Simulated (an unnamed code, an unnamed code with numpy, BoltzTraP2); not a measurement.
# GaN: gap and masses at several levels of theory, part 2 of 2

Wanted: gap, extrema and masses of GaN under several levels of theory at one cell.

unnamed code; DFT PBEsol, scalar-relativistic, plane waves, PAW (the session's first sound run).

So far, gap on the ground-state mesh (eV): step 2 (the cell as tabulated, PBEsol) 1.92; step 5 (curvature at the band edges, LDA) 1.99; step 6 (self-consistent run, PBE) 1.98; step 7 (effective masses, PBE) 1.98; step 8 (ground state, r2SCAN) 2.40.

The database entry behind the starting cell differs from later determinations by our own check (about 0.3 % short, ideal inner coordinate), so it need not match the best structure at ambient conditions.

## (9) Curvature at the band edges, r2SCAN

Level of this step: DFT r2SCAN, scalar-relativistic, plane waves, PAW (unnamed code).

Against step 7, at the same geometry, the functional and the cutoff change.

Input file input.yaml:

```yaml
crystal:
  lattice:
    - [3.1800001247, 0.0, 0.0]
    - [-1.5900000623, 2.753960892, 0.0]
    - [0.0, 0.0, 5.166]
  atoms:
    - { symbol: Ga, position: [0.3333333333, 0.6666666667, -0.0010513031] }
    - { symbol: Ga, position: [0.6666666667, 0.3333333333, 0.4989486969] }
    - { symbol: "N", position: [0.3333333333, 0.6666666667, 0.3760513031] }
    - { symbol: "N", position: [0.6666666667, 0.3333333333, 0.8760513031] }
kpoints:
  mp_grid: { grid: [12, 12, 6] }
hamiltonian:
  xc: r2scan
scf:
  occupations: { method: gaussian, width: 0.01 }
  n_extra_bands: 10
output:
  eigenvalues: true
  eigenstates:
    kpoints:
      - [0.0, 0.0, 0.0]
      - [0.004048902, -0.002024451, 0.0]
      - [0.0, 0.003506452, 0.0]
      - [0.0, 0.0, 0.006577555]
      - [0.002863006, 0.001047933, 0.0]
      - [0.002863006, -0.003910939, 0.0]
      - [0.002863006, -0.001431503, 0.004651034]
      - [0.002863006, -0.001431503, -0.004651034]
      [... 98 more points cut here ...]
checkpoint:
  read: start.run
  write: ck
  compress: false
  write_wavefunctions: false
  write_every: 100000
```

The cutoff isn't typed and follows the default for these files.

Launch:

```bash
$ dft run input.yaml --threads 4 --pin off --max-ram 9216MiB --backend cpu --events-out ev --progress --plain --runs-dir out
```

Numbers of over 12 decimals in the logs are rounded to 6 here.

The program printed:

```text
[...]
Crystal: 4 atoms, lattice volume = 45.242 Å³
Basis set: ecut = 500 eV, 1129 PW (Γ), exchange–correlation on 96×96×160 points (64 copies of the dense FFT grid, shifted against one another)
Bands: 28, of which v1, the nominal top of the filled ones, is band 18 counted from 1 (17 counted from 0)
Symmetry: 12 space group operations
[...]
k-points: 76 of 864 (time reversal used)
[...]
--- Band table (eV; the first three rows and the last of 76) ---
  k-point 0: bands = [... 14 lower, 8.4825, 9.5407, 9.5640, 9.5640, 11.9606, 14.4134, 19.5913, 20.1784, ... 6 higher]
  k-point 1: bands = [... 14 lower, 8.5517, 8.7433, 9.4884, 9.4884, 12.6303, 14.4687, 19.3819, 20.2066, ... 6 higher]
  k-point 2: bands = [... 14 lower, 8.7431, 8.7431, 9.2840, 9.2840, 13.6699, 14.5528, 18.9494, 19.3852, ... 6 higher]
  k-point 75: bands = [... 14 lower, 5.2411, 5.2411, 8.0446, 8.0446, 16.6540, 16.6540, 17.4763, 17.4763, ... 6 higher]
[key lines of the parts left out:]
SCF converged after 2 iterations
Free energy (F): -8352.773469 eV
Fermi energy:    10.762317 eV
```

The job ended after 8.2 s (4 threads of Arm Neoverse V1, shared host; peak memory 0.5 GiB; 32 s of CPU time).

This step gave:

```yaml
gap: 2.397 eV
least_direct_gap_at_the_extrema: 2.397 eV
```

Principal masses from central differences at 0.008 and 0.03 1/Å; none where several bands meet, where no mass tensor could be fitted or where the gap at the point is too small for a parabola. Band extrema:

| band | point | k1 | k2 | k3 | valleys in the zone | degeneracy | E - E_VBM (eV) | direct gap there (eV) | m1 (m_e) | m2 (m_e) | m3 (m_e) | DOS mass of one valley (m_e) | conductivity mass (m_e) | non-parabolicity (1/eV) |
| --- | --- | --- | --- | --- | --- | --- | --- | --- | --- | --- | --- | --- | --- | --- |
| conduction | Γ | 0 | 0 | 0 | 1 | 1 | 2.397 | 2.397 | 0.173 | 0.19 | 0.19 | 0.184 | 0.184 | - |
| valence | Γ | 0 | 0 | 0 | 1 | 2 | 0 | 2.397 | - | - | - | - | - | - |

The gap goes from 1.92 eV at the first level to 2.40 eV.

## (10) Self-consistent run, PBEsol with spin–orbit coupling

This step: DFT PBEsol, spin-orbit coupling, plane waves, PAW (unnamed code).

input.yaml, the sections that differ from step 9:

```yaml
hamiltonian:
  xc: pbesol
  pseudopotentials: { kind: paw_fr }
scf:
  occupations: { method: gaussian, width: 0.01 }
output:
  forces: true
  stress: true
  eigenvalues: true
  populations: true
magnetization:
  noncollinear: true
  spin_orbit: true
# crystal, kpoints: as in step 9
# checkpoint: removed
```

The program printed:

```text
[...]
non-collinear run that drives no moment, with spin-orbit: no starting moment large enough to seed its density (crystal.atoms[].spin), no starting occupations that ask for one, no magnetisation constraint and no magnetic field, so the semilocal B_xc is pinned to zero
Crystal: 4 atoms, lattice volume = 45.242 Å³
[...]
k-point 2: bands = [... 32 lower, 9.4174, 9.4174, 9.4303, 9.4303, 13.2945, 13.2945, 14.0661, 14.0661, ... 4 higher]
  k-point 75: bands = [... 32 lower, 8.2061, 8.2061, 8.2129, 8.2129, 16.0859, 16.0859, 16.1104, 16.1104, ... 4 higher]
--- Löwdin populations: 4 sites ---
  site symbol       q [e]
     0     Ga     12.2510
     1     Ga     12.2510
     2      N      5.7117
     3      N      5.7117
  spilling = 0.002075 (of n_electrons = 36.000000)
[key lines of the parts left out:]
SCF converged after 8 iterations
Magnetization: |M| = 0.0000 μB,  M = (+0.0000, +0.0000, +0.0000) μB
Free energy (F): -8245.846073 eV
Fermi energy:    10.662119 eV
P = ⅓ Tr σ = 1.0058 GPa (10.058 kbar)
```

Wall time 12 s (4 threads); peak memory 0.68 GiB; 48 s of CPU time.

This step gave:

- free energy: -8245.8461 eV
- pressure: 1.006 GPa
- energy per atom: -2061.4615 eV
- gap on the ground-state mesh: 1.918 eV
- direct gap on the ground-state mesh: 1.918 eV

For the gap on the ground-state mesh, step 4 gave 1.99 eV; this run, with PBEsol spin-orbit, gives 1.92 eV.

## (11) Curvature at the band edges, PBEsol with spin–orbit coupling

input.yaml, the sections that differ from step 10:

```yaml
scf:
  occupations: { method: gaussian, width: 0.01 }
  n_extra_bands: 20
output:
  eigenvalues: true
  eigenstates:
    kpoints:
      - [0.0, 0.0, 0.0]
      - [0.004048902, -0.002024451, 0.0]
      - [0.0, 0.003506452, 0.0]
      - [0.0, 0.0, 0.006577555]
      - [0.002863006, 0.001047933, 0.0]
      - [0.002863006, -0.003910939, 0.0]
      - [0.002863006, -0.001431503, 0.004651034]
      - [0.002863006, -0.001431503, -0.004651034]
      [... 98 more points cut here ...]
checkpoint:
  read: start.run
  write: ck
  compress: false
  write_wavefunctions: false
  write_every: 100000
# crystal, kpoints, hamiltonian, magnetization: as in step 10
```

The program printed:

```text
[...]
Crystal: 4 atoms, lattice volume = 45.242 Å³
Basis set: ecut = 420 eV, 881 PW (Γ)
Bands: 56, of which v1, the nominal top of the filled ones, is band 36 counted from 1 (35 counted from 0)
Symmetry: 12 space group operations + 12 with time reversal
[...]
k-points: 76 of 864 (time reversal used)
[...]
k-point 0: bands = [... 32 lower, 9.6986, 9.6986, 9.7029, 9.7029, 11.6213, 11.6213, 13.9106, 13.9106, ... 16 higher]
  k-point 1: bands = [... 32 lower, 9.6215, 9.6215, 9.6296, 9.6296, 12.3043, 12.3043, 13.9680, 13.9680, ... 16 higher]
  k-point 2: bands = [... 32 lower, 9.4174, 9.4174, 9.4303, 9.4303, 13.2945, 13.2945, 14.0661, 14.0661, ... 16 higher]
  k-point 75: bands = [... 32 lower, 8.2061, 8.2061, 8.2129, 8.2129, 16.0859, 16.0859, 16.1104, 16.1104, ... 16 higher]
[key lines of the parts left out:]
SCF converged after 2 iterations
Magnetization: |M| = 0.0000 μB,  M = (+0.0000, +0.0000, +0.0000) μB
Free energy (F): -8245.846068 eV
Fermi energy:    10.662130 eV
```

Wall time 26 s (4 threads); peak memory 0.71 GiB.

Numbers from this step:

| Property | Result |
| --- | --- |
| gap | 1.918 eV |
| valence splittings | 0.0044, 0.031 eV below the top, at the valence-band maximum |
| least direct gap at the extrema | 1.918 eV |

Principal masses from central differences at 0.008 and 0.03 1/Å; none where several bands meet, where no mass tensor could be fitted or where the gap at the point is too small for a parabola; none for the valence maximum, since another band lies close below it and the curvature changes within a few kT or between the two step lengths. Band extrema:

| band | point | k1 | k2 | k3 | valleys in the zone | degeneracy | E - E_VBM (eV) | direct gap there (eV) | m1 (m_e) | m2 (m_e) | m3 (m_e) | DOS mass of one valley (m_e) | conductivity mass (m_e) | non-parabolicity (1/eV) |
| --- | --- | --- | --- | --- | --- | --- | --- | --- | --- | --- | --- | --- | --- | --- |
| conduction | Γ | 0 | 0 | 0 | 1 | 2 | 1.918 | 1.918 | 0.159 | 0.175 | 0.175 | 0.17 | 0.17 | - |
| valence | Γ | 0 | 0 | 0 | 1 | 2 | 0 | 1.918 | - | - | - | - | - | - |

The gap goes from 1.92 eV at the first level to 1.92 eV, with spin–orbit coupling as the only change.

## (12) Self-consistent run, r2SCAN with spin–orbit coupling

The same cell under r2SCAN with spin–orbit coupling, with the cutoff that its files recommend.

This step: DFT r2SCAN, spin-orbit coupling, plane waves, PAW (unnamed code).

input.yaml, the sections that differ from step 11:

```yaml
hamiltonian:
  xc: r2scan
  pseudopotentials: { kind: paw_fr }
scf:
  occupations: { method: gaussian, width: 0.01 }
output:
  forces: true
  stress: true
  eigenvalues: true
  populations: true
  write_density: true
  write_potential: true
  elf: true
  volumetric_format: npy
# crystal, kpoints, magnetization: as in step 11
# checkpoint: removed
```

The program printed:

```text
[...]
Crystal: 4 atoms, lattice volume = 45.242 Å³
Basis set: ecut = 500 eV, 1129 PW (Γ), exchange–correlation on 96×96×160 points (64 copies of the dense FFT grid, shifted against one another)
Bands: 44, of which v1, the nominal top of the filled ones, is band 36 counted from 1 (35 counted from 0)
Symmetry: 12 space group operations + 12 with time reversal
[...]
k-point 2: bands = [... 32 lower, 9.2779, 9.2779, 9.2895, 9.2895, 13.6698, 13.6698, 14.5527, 14.5527, ... 4 higher]
  k-point 75: bands = [... 32 lower, 8.0408, 8.0408, 8.0471, 8.0471, 16.6412, 16.6412, 16.6653, 16.6653, ... 4 higher]
--- Löwdin populations: 4 sites ---
  site symbol       q [e]
     0     Ga     12.1735
     1     Ga     12.1735
     2      N      5.7852
     3      N      5.7852
  spilling = 0.002296 (of n_electrons = 36.000000)
[key lines of the parts left out:]
SCF converged after 9 iterations
Magnetization: |M| = 0.0000 μB,  M = (+0.0000, +0.0000, +0.0000) μB
Free energy (F): -8347.786053 eV
Fermi energy:    10.763730 eV
P = ⅓ Tr σ = 1.0509 GPa (10.509 kbar)
```

It took 36 s on 4 threads; peak memory 0.86 GiB.

Numbers from this step:

```
free energy                         : -8347.7861 eV
pressure                            : 1.051 GPa
energy per atom                     : -2086.9465 eV
gap on the ground-state mesh        : 2.395 eV
direct gap on the ground-state mesh : 2.395 eV
```

For the gap on the ground-state mesh, step 8 gave 2.40 eV; this run, with r2SCAN spin-orbit, gives 2.39 eV.

## (13) Effective masses, r2SCAN with spin–orbit coupling

Against step 11, at the same geometry, the functional and the cutoff change.

input.yaml, the sections that differ from step 12:

```yaml
scf:
  occupations: { method: gaussian, width: 0.01 }
  n_extra_bands: 20
output:
  eigenvalues: true
  eigenstates:
    kpoints:
      - [0.0, 0.0, 0.0]
      - [0.004048902, -0.002024451, 0.0]
      - [0.0, 0.003506452, 0.0]
      - [0.0, 0.0, 0.006577555]
      - [0.002863006, 0.001047933, 0.0]
      - [0.002863006, -0.003910939, 0.0]
      - [0.002863006, -0.001431503, 0.004651034]
      - [0.002863006, -0.001431503, -0.004651034]
      [... 98 more points cut here ...]
checkpoint:
  read: start.run
  write: ck
  compress: false
  write_wavefunctions: false
  write_every: 100000
# crystal, kpoints, hamiltonian, magnetization: as in step 12
```

The program printed:

```text
[...]
Crystal: 4 atoms, lattice volume = 45.242 Å³
Basis set: ecut = 500 eV, 1129 PW (Γ), exchange–correlation on 96×96×160 points (64 copies of the dense FFT grid, shifted against one another)
Bands: 56, of which v1, the nominal top of the filled ones, is band 36 counted from 1 (35 counted from 0)
Symmetry: 12 space group operations + 12 with time reversal
[...]
k-point 0: bands = [... 32 lower, 9.5627, 9.5627, 9.5664, 9.5664, 11.9610, 11.9610, 14.4136, 14.4136, ... 16 higher]
  k-point 1: bands = [... 32 lower, 9.4847, 9.4847, 9.4917, 9.4917, 12.6305, 12.6305, 14.4689, 14.4689, ... 16 higher]
  k-point 2: bands = [... 32 lower, 9.2779, 9.2779, 9.2895, 9.2895, 13.6698, 13.6698, 14.5527, 14.5527, ... 16 higher]
  k-point 75: bands = [... 32 lower, 8.0408, 8.0408, 8.0471, 8.0471, 16.6412, 16.6412, 16.6653, 16.6653, ... 16 higher]
[key lines of the parts left out:]
SCF converged after 2 iterations
Magnetization: |M| = 0.0000 μB,  M = (+0.0000, +0.0000, +0.0000) μB
Free energy (F): -8347.786053 eV
Fermi energy:    10.763724 eV
```

Wall time 44 s (4 threads); peak memory 0.92 GiB.

This step gave:

```
gap                             : 2.395 eV
valence splittings              : 0.0037, 0.0275 eV below the top, at the valence-band maximum
least direct gap at the extrema : 2.395 eV
```

Principal masses from central differences at 0.008 and 0.03 1/Å; none where several bands meet, where no mass tensor could be fitted or where the gap at the point is too small for a parabola; none for the valence maximum, since another band lies close below it and the curvature changes within a few kT or between the two step lengths. Band extrema:

| band | point | k1 | k2 | k3 | valleys in the zone | degeneracy | E - E_VBM (eV) | direct gap there (eV) | m1 (m_e) | m2 (m_e) | m3 (m_e) | DOS mass of one valley (m_e) | conductivity mass (m_e) | non-parabolicity (1/eV) |
| --- | --- | --- | --- | --- | --- | --- | --- | --- | --- | --- | --- | --- | --- | --- |
| conduction | Γ | 0 | 0 | 0 | 1 | 2 | 2.395 | 2.395 | 0.173 | 0.19 | 0.19 | 0.184 | 0.184 | - |
| valence | Γ | 0 | 0 | 0 | 1 | 2 | 0 | 2.395 | - | - | - | - | - | - |

The gap goes from 1.92 eV at the first level to 2.39 eV.

## (14) The levels side by side

This step: a comparison of the levels above (unnamed code with numpy post-processing).

Conductivity masses. Electrons: from the curvature at the edge. Holes: thermal values at 300 K, over all valleys and branches. CPU times add up the ground-state, band and mass runs of each level on shared hosts; where the first level's ground state is a relaxation, they do not compare like with like.

```
                           level  gap (eV)  VBM  CBM  electron conductivity mass (mₑ)  hole conductivity mass (mₑ)  CPU (s)
                     PBEsol, PAW     1.921    Γ    Γ                             0.17                         1.57      106
                        LDA, PAW     1.986    Γ    Γ                            0.178                         1.55       57
                        PBE, PAW     1.978    Γ    Γ                            0.173                         1.58       58
                     r2SCAN, PAW     2.397    Γ    Γ                            0.184                         1.53      103
PBEsol, spin-orbit coupling, PAW     1.918    Γ    Γ                             0.17                         1.58      315
r2SCAN, spin-orbit coupling, PAW     2.395    Γ    Γ                            0.184                         1.55      594
```

## (15) Outcome

```yaml
pbesol_paw: gap 1.92 eV, Γ to Γ, electron conductivity mass 0.17 mₑ
lda_paw: gap 1.99 eV, Γ to Γ, electron conductivity mass 0.178 mₑ
pbe_paw: gap 1.98 eV, Γ to Γ, electron conductivity mass 0.173 mₑ
r2scan_paw: gap 2.40 eV, Γ to Γ, electron conductivity mass 0.184 mₑ
pbesol_spin_orbit_coupling_paw: gap 1.92 eV, Γ to Γ, electron conductivity mass 0.17 mₑ
r2scan_spin_orbit_coupling_paw: gap 2.39 eV, Γ to Γ, electron conductivity mass 0.184 mₑ
```

In words: The electron mass moves less than the gap (0.17 to 0.18 mₑ), so the choice among these levels matters little for it. At the common cell the levels leave pressures from -4.5 to 7.3 GPa; each relaxed on its own would give another gap. Spin–orbit coupling changes the gap by 0.00 eV. The widest gap comes from a level without spin–orbit coupling, which acts on the edges that have heavy-atom p or d character. Every level here is semilocal, and such functionals tend to give gaps that are too small, so their spread is no measure of the error. All levels share one cell, so the differences come from the level of theory, with the cutoffs and files that go with it.

Calculation against experiment:

| quantity | measured | PBEsol | LDA | PBE | r2SCAN | PBEsol spin-orbit | r2SCAN spin-orbit |
| --- | --- | --- | --- | --- | --- | --- | --- |
| band gap (direct gap) (eV) | 3.4 | 1.92 (-1.48 eV) | 1.99 (-1.41 eV) | 1.98 (-1.42 eV) | 2.40 (-1.00 eV) | 1.92 (-1.48 eV) | 2.39 (-1.01 eV) |
| effective mass (band mass at the minimum) (m_e) | 0.2 | 0.17 (-15.0 %) | - | - | - | - | - |

Cost of the run behind each value, in core time: PBEsol 21 s, LDA 17 s, PBE 19 s, r2SCAN 33 s, PBEsol spin-orbit 1.7 min, r2SCAN spin-orbit 3 min.

Measured values from arxiv:2008.11387 (2020) and pmc:6823545 (2019).

Verdict: For the band gap, of the levels listed nearest comes r2SCAN (-1.00 eV, a clear miss) and farthest PBEsol spin-orbit (-1.48 eV, a clear miss). Local and semilocal functionals usually give gaps below the measured ones. Zero-point and thermal motion shift the measured gap. The effective mass is off by -15.0 %: fair agreement.

[Launcher and loader lines and one remark on files are left out of these logs.]

[Logs are printed without paths, hosts, clocks, repeated set-up lines and the standing remarks that a program may print on its own settings, such as how far it seeks lower states.]

[Hosts, paths, dates, database ids (printed as entryN), source tags and the programs' standing remarks are cut or masked in the printed files.]
